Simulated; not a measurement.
## PbS: convergence and level of theory in optics

Aim: to see which settings the spectrum of PbS depends on, and what each costs.

Method: DFT, PBE, plane-wave PAW, default files, scalar-relativistic, independent-particle optical response without local fields.

Most raw output is cut from this account.

In doubt: the program warns that the response may not be converged on this k-mesh (step 5), which bears on dielectric and field responses.

**1. The structure**

The structure is orthorhombic, space group Pnma (No. 62). Conventional cell: a = 8.433 Å, b = 4.231 Å, c = 5.982 Å, α = 90.00°, β = 90.00°, γ = 90.00°. Pb has 6 S at 2.98 to 3.00 Å nearest. S has 6 Pb at 2.98 to 3.00 Å nearest. Farther neighbours and most contacts between anions are not listed.

**2. Spectrum**

With the density converged, the vertical transitions are summed over the zone.

File input.yaml:

```yaml
crystal:
  lattice:
    - [8.43319393, 0.0, 0.0]
    - [0.0, 4.23050716, 0.0]
    - [0.0, 0.0, 5.9824948]
  atoms:
    - { symbol: Pb, position: [0.37623506, 0.25, 0.25008876] }
    - { symbol: Pb, position: [0.87623506, 0.25, 0.24991124] }
    - { symbol: Pb, position: [0.62376494, 0.75, 0.74991124] }
    - { symbol: Pb, position: [0.12376494, 0.75, 0.75008876] }
    - { symbol: S, position: [0.62524366, 0.75, 0.25094903] }
    - { symbol: S, position: [0.12524366, 0.75, 0.24905097] }
    - { symbol: S, position: [0.37475634, 0.25, 0.74905097] }
    - { symbol: S, position: [0.87475634, 0.25, 0.75094903] }
kpoints:
  mp_grid: { grid: [3, 5, 4] }
scf:
  occupations: { method: fixed }
hamiltonian:
  xc: pbe
  pseudopotentials: { kind: paw }
output:
  optics:
    e_range: [0, 14]
    de: 0.05
    sigma: 0.1
    nscf_kmesh: { grid: [4, 6, 4] }
    bands: { spectra_wanted_up_to: 14 }
```

Command:

```
$ dft run input.yaml --threads 4 --pin off --max-ram 8192MiB --backend cpu --events-out ev --progress --plain --runs-dir out
```

Run time: 39 s. Hardware: 4 threads of AMD EPYC 9R45, shared host; peak memory 2.6 GiB.

Numbers from this step:

```
electronic dielectric constant ε∞, mean over x, y and z (by symmetry where fewer were run)                                                          : 17.02
absorption onset, first axis (α over 10⁴ cm⁻¹, or the direct gap if that lies higher)                                                               : 0.6469 eV
main peak of Im epsilon, first axis                                                                                                                 : 3.002 eV
photocurrent from vertical transitions in a film 500 nm thick on a perfect mirror (two passes), AM1.5G, no front reflection, all carriers collected : 61.05 mA/cm²
least direct gap on the mesh                                                                                                                        : 0.4361 eV
bands summed                                                                                                                                        : 112
spectra valid up to                                                                                                                                 : 20.35 eV
program's estimate of the k-sum error in Im epsilon                                                                                                 : 0.2 %
electrons in the f-sum                                                                                                                              : 55.97
```

Im ε against photon energy; read off at these points:

```tsv
photon energy (eV)	E ∥ x	E ∥ y	E ∥ z
0.0	0	0	0
0.5	0.802	0.768	0.782
1.0	2.27	2.28	2.27
1.5	4.94	4.98	4.93
2.0	9.93	10.2	10.1
2.5	22.3	22.8	22.3
3.0	38.3	38.5	38.3
3.5	18.4	18.4	18.4
4.0	12.6	12.5	12.5
4.5	7.81	7.83	7.82
5.0	5.07	5.06	5.07
5.5	3.86	3.82	3.86
6.0	2.88	2.85	2.84
6.5	2.57	2.52	2.51
7.0	3.23	3.12	3.12
7.5	1.99	2.01	2.07
8.0	2.65	2.63	2.68
8.5	4.39	4.35	4.36
9.0	2.60	2.59	2.61
9.5	2.64	2.66	2.66
10.0	2.43	2.44	2.48
10.5	2.03	2.06	2.06
11.0	1.83	1.80	1.84
11.5	1.68	1.67	1.69
12.0	1.57	1.56	1.58
12.5	1.24	1.25	1.26
13.0	0.697	0.698	0.690
13.5	0.589	0.588	0.588
14.0	0.520	0.518	0.521
```

The Im ε (E ∥ x) has its highest peak at 3 eV. 

**3. Functional LDA**

The cell stays as it is, so only the potential changes with the functional.

This step: DFT, LDA, plane-wave PAW, default files, scalar-relativistic, independent-particle optical response without local fields.

input.yaml: that of step 2 with these lines changed.

```diff
@@ -19,3 +19,3 @@
 hamiltonian:
-  xc: pbe
+  xc: lda
   pseudopotentials: { kind: paw }
```

Wall time 80 s (4 threads); peak memory 2.7 GiB.

Read-outs, printed or worked out from the files:

```
electronic dielectric constant ε∞, mean over x, y and z (by symmetry where fewer were run)                                                          : 19.48
absorption onset, first axis (α over 10⁴ cm⁻¹, or the direct gap if that lies higher)                                                               : 0.5179 eV
main peak of Im epsilon, first axis                                                                                                                 : 2.849 eV
photocurrent from vertical transitions in a film 500 nm thick on a perfect mirror (two passes), AM1.5G, no front reflection, all carriers collected : 64.27 mA/cm²
least direct gap on the mesh                                                                                                                        : 0.3063 eV
spectra valid up to                                                                                                                                 : 20.24 eV
program's estimate of the k-sum error in Im epsilon                                                                                                 : 0.24 %
electrons in the f-sum                                                                                                                              : 55.95
```

The runs together, line E ∥ x. The Im ε, E ∥ x by photon energy; read off at these points:

```tsv
photon energy (eV)	base run	functional LDA
0.00	0	0
0.50	0.802	1.68
1.00	2.27	3.41
1.50	4.94	7.03
2.00	9.93	13.8
2.50	22.3	29.7
2.85	34.4	41.3
3.00	38.3	37.1
3.50	18.4	15.8
4.00	12.6	11.5
4.50	7.81	6.87
5.00	5.07	4.57
5.50	3.86	3.62
6.00	2.88	2.73
6.50	2.57	2.60
7.00	3.23	3.43
7.50	1.99	1.80
8.00	2.65	3.03
8.50	4.39	3.50
9.00	2.60	2.46
9.50	2.64	2.46
10.00	2.43	2.35
10.50	2.03	1.98
11.00	1.83	1.76
11.50	1.68	1.63
12.00	1.57	1.48
12.50	1.24	1.18
13.00	0.697	0.682
13.50	0.589	0.582
14.00	0.520	0.485
```

ε∞ goes from 17.0 to 19.5, the least direct gap goes from 0.436 to 0.306 eV, the onset goes from 0.647 to 0.518 eV and the main peak goes from 3.00 to 2.85 eV, at 2.0 times the base run's time.

**4. Functional r2SCAN**

r2SCAN is a meta-GGA; through the kinetic-energy density it tends to open gaps somewhat over a GGA.

This step: DFT, r2SCAN, plane-wave PAW, default files, scalar-relativistic, independent-particle optical response without local fields.

input.yaml: that of step 3 with these lines changed.

```diff
@@ -19,3 +19,3 @@
 hamiltonian:
-  xc: lda
+  xc: r2scan
   pseudopotentials: { kind: paw }
```

Run time: 59 s. Hardware: 4 threads; peak memory 3.2 GiB; 3.5 min of CPU time.

Read-outs, printed or worked out from the files:

```
electronic dielectric constant ε∞, mean over x, y and z (by symmetry where fewer were run)                                                          : 13.94
absorption onset, first axis (α over 10⁴ cm⁻¹, or the direct gap if that lies higher)                                                               : 0.9162 eV
main peak of Im epsilon, first axis                                                                                                                 : 3.368 eV
photocurrent from vertical transitions in a film 500 nm thick on a perfect mirror (two passes), AM1.5G, no front reflection, all carriers collected : 51.94 mA/cm²
least direct gap on the mesh                                                                                                                        : 0.6936 eV
spectra valid up to                                                                                                                                 : 22.71 eV
program's estimate of the k-sum error in Im epsilon                                                                                                 : 0.21 %
electrons in the f-sum                                                                                                                              : 58.55
```

The runs together, line E ∥ x. The Im ε, E ∥ x by photon energy; read off at these points:

```tsv
photon energy (eV)	base run	functional r2SCAN
0.00	0	0
0.50	0.802	8.9e-4
1.00	2.27	0.988
1.50	4.94	2.40
2.00	9.93	5.54
2.50	22.3	11.7
3.00	38.3	24.5
3.35	23.5	33.2
3.50	18.4	31.0
4.00	12.6	14.1
4.50	7.81	10.9
5.00	5.07	6.72
5.50	3.86	4.53
6.00	2.88	3.62
6.50	2.57	2.71
7.00	3.23	2.49
7.50	1.99	3.22
8.00	2.65	1.88
8.50	4.39	2.47
9.00	2.60	4.06
9.50	2.64	2.51
10.00	2.43	2.53
10.50	2.03	2.42
11.00	1.83	2.04
11.50	1.68	1.85
12.00	1.57	1.66
12.50	1.24	1.58
13.00	0.697	1.25
13.50	0.589	0.778
14.00	0.520	0.592
```

ε∞ goes from 17.0 to 13.9, the least direct gap goes from 0.436 to 0.694 eV, the onset goes from 0.647 to 0.916 eV and the main peak goes from 3.00 to 3.37 eV, at 1.5 times the base run's time.

**5. Static response with local fields, r2SCAN**

Perturbation theory gives the static response with local fields and the functional's kernel, and it needs no empty bands.

This step: DFT, r2SCAN, plane-wave PAW, default files, scalar-relativistic, static field response by perturbation theory with local fields.

input.yaml: that of step 4 with these lines changed.

```diff
@@ -21,8 +21,2 @@
   pseudopotentials: { kind: paw }
-output:
-  optics:
-    e_range: [0, 14]
-    de: 0.05
-    sigma: 0.1
-    nscf_kmesh: { grid: [4, 6, 4] }
-    bands: { spectra_wanted_up_to: 14 }
+dielectric: {}
```

Elapsed: 2.1 min, on 4 threads; peak memory 4.1 GiB.

Numbers from this step:

* electronic dielectric constant ε∞, mean over x, y and z (by symmetry where fewer were run): 13.99

ε∞ with local fields:

```
13.98  0.00  0.00
 0.00 14.08  0.00
 0.00  0.00 13.90
```

Diagonal elements. Born, by row:

```tsv
atom	Z*xx (e)	Z*yy (e)	Z*zz (e)
Pb1	4.429	4.477	4.434
Pb2	4.429	4.477	4.434
Pb3	4.429	4.477	4.434
Pb4	4.429	4.477	4.434
S5	-4.429	-4.477	-4.434
S6	-4.429	-4.477	-4.434
S7	-4.429	-4.477	-4.434
S8	-4.429	-4.477	-4.434
```

The principal values of the ε∞ with local fields are 13.90, 13.98 and 14.08.

**6. Spin-orbit coupling**

Does spin-orbit coupling matter here? It needs spinor wave functions, so it costs several times more.

This step: DFT, PBE, plane-wave PAW, default files, with spin-orbit coupling, independent-particle optical response without local fields.

input.yaml: that of step 5 with these lines changed.

```diff
@@ -19,4 +19,13 @@
 hamiltonian:
-  xc: r2scan
-  pseudopotentials: { kind: paw }
-dielectric: {}
+  xc: pbe
+  pseudopotentials: { kind: paw_fr }
+magnetization:
+  noncollinear: true
+  spin_orbit: true
+output:
+  optics:
+    e_range: [0, 14]
+    de: 0.05
+    sigma: 0.1
+    nscf_kmesh: { grid: [4, 6, 4] }
+    bands: { spectra_wanted_up_to: 14 }
```

The job ended after 14 min (4 threads; peak memory 5.3 GiB).

The run was cut off at the time limit after its SCF cycle had converged; no result of it is taken.

**7. The ladder**

Missteps, static runs and runs along another axis are left out of this table.

Times are for 4 threads of AMD EPYC 9R45, shared host. The series side by side:

```tsv
no.	run	electronic dielectric constant ε∞, mean over x, y and z (by symmetry where fewer were run)	least direct gap on the mesh (eV)	absorption onset, first axis (α over 10⁴ cm⁻¹, or the direct gap if that lies higher) (eV)	main peak of Im epsilon, first axis (eV)	time	memory (GiB)
1	spectrum	17.02	0.4361	0.6469	3.002	39 s	2.6
2	functional LDA	19.48	0.3063	0.5179	2.849	80 s	2.7
3	functional r2SCAN	13.94	0.6936	0.9162	3.368	59 s	3.2
```

**8. Summary of results**

- electronic dielectric constant ε∞, mean over x, y and z (by symmetry where fewer were run) (independent particles): 17.0
- absorption onset, first axis (α over 10⁴ cm⁻¹, or the direct gap if that lies higher): 0.647 eV
- main peak of Im epsilon, first axis: 3.00 eV
- photocurrent from vertical transitions in a film 500 nm thick on a perfect mirror (two passes), AM1.5G, no front reflection, all carriers collected: 61.1 mA/cm²
- electronic dielectric constant ε∞, mean over x, y and z (by symmetry where fewer were run) (static response with local fields, r2SCAN): 14.0

In words: ε∞ moves most in “functional r2SCAN” (-18 %) and “functional LDA” (+14 %). The absorption coefficient passes 10⁴ cm⁻¹ at 0.65 eV, in the infrared, so it absorbs across the visible. Across the runs of step 7 the electronic dielectric constant ε∞, mean over x, y and z (by symmetry where fewer were run) runs from 13.9 (functional r2SCAN) to 19.5 (functional LDA), while the wall time spans a factor of 2.0. In the base spectrum excitons and phonon-assisted transitions are missing, and so are local fields; PBE gaps are as a rule too small, which pulls the onset down and ε∞ up, while the missing spin-orbit coupling works the other way with such heavy atoms. In the base run ε includes the program's bounded estimate of what the bands above those summed add. Spin-orbit coupling is left out of the base run although heavy atoms are present. Besides steps told in other documents, this task had 1 step that ran out of time; those not told in a step above aren't shown.

[Logs are printed without paths, hosts, clocks, repeated set-up lines and the standing remarks that a program may print on its own settings, such as how far it seeks lower states.]

[Hosts, paths, dates, database ids (printed as entryN), source tags and the programs' standing remarks are cut or masked in the printed files.]
